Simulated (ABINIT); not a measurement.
Two runs on RbCl (Pm-3m).

```
Rb Cl
1.0
     3.93597    0.00000    0.00000
     0.00000    3.93597    0.00000
     0.00000    0.00000    3.93597
Rb Cl
1 1
Direct
  0.00000 0.00000 0.00000
  0.50000 0.50000 0.50000
```

The cell and positions are those that the Materials Project relaxed with its own functionals (PBE, PBE+U or r2SCAN), kept fixed. This is not the form that RbCl usually takes at ambient conditions.

The first (ABINIT, G0W0 on LDA, norm-conserving files, 2×2×2 mesh, 33 bands, screening to 87.1 eV, Godby-Needs plasmon pole) moved the gap on the mesh from 4.52 eV to 7.26 eV.

Q: What gap does the second give (ABINIT, self-consistent COHSEX on LDA, norm-conserving files, 2×2×2 mesh, 33 bands, screening to 87.1 eV, static, carried to self-consistency)?

8.95 eV, that is +1.69 eV from the first. The static self-energy lacks the factor Z, and iterating it weakens the screening, so it overshoots.

The 2×2×2 mesh is coarse for this cell, which bears on the long-range parts of exchange and screening.

In the updated screening the q = 0 part is built from Kohn-Sham bands under a rigid shift, the other q from the quasiparticle levels.

Wall times in the study that this comes from, which may hold more runs than are used here (ABINIT, LDA, RbCl, 2 atoms, cutoff 24 Ha), all on 4 MPI ranks of AMD EPYC 7571, shared host:

| run | k-mesh | bands | screening cutoff | frequencies | runs | wall time |
| --- | --- | --- | --- | --- | --- | --- |
| SCF | 6×6×6 | – | – | – | 1 | 18 s |
| states at fixed density | 2×2×2 | 37 | – | – | 1 | 11 s |
| screening | 2×2×2 | 33 | 3.2 Ha | plasmon pole | 1 | 6.3 s |
| G0W0 self-energy | 2×2×2 | 33 | 3.2 Ha | plasmon pole | 1 | 6.4 s |
| self-consistent COHSEX self-energy, one cycle | 2×2×2 | 33 | 3.2 Ha | – | 8 | 8.8 to 13 s each |
| screening, one cycle | 2×2×2 | 33 | 3.2 Ha | – | 14 | 5.1 to 6.3 s each |

Each time is that of one step. Some steps read the files of earlier runs, which need not all be listed here.

[Paths, hosts, dates, memory and timing lines, banners, echoed tables and standing remarks are left out of the program output.]

[Logs are printed without paths, hosts, clocks, repeated set-up lines and the standing remarks that a program may print on its own settings, such as how far it seeks lower states.]

[Runs of the session that timed out or met a known fault of the program may be left out.]

[Hosts, paths, dates, database ids (printed as entryN), source tags and the programs' standing remarks are cut or masked in the printed files.]

[G0W0 gaps are taken among the corrected bands and points alone; a level outside them can change the order at an edge.]

[Where the unnamed code stands beside ABINIT at settings called matched, ABINIT's density can come from a denser mesh and the files from another edition; pairs whose starting gaps differed by over 0.03 eV were left out, so agreement reads better than it is.]
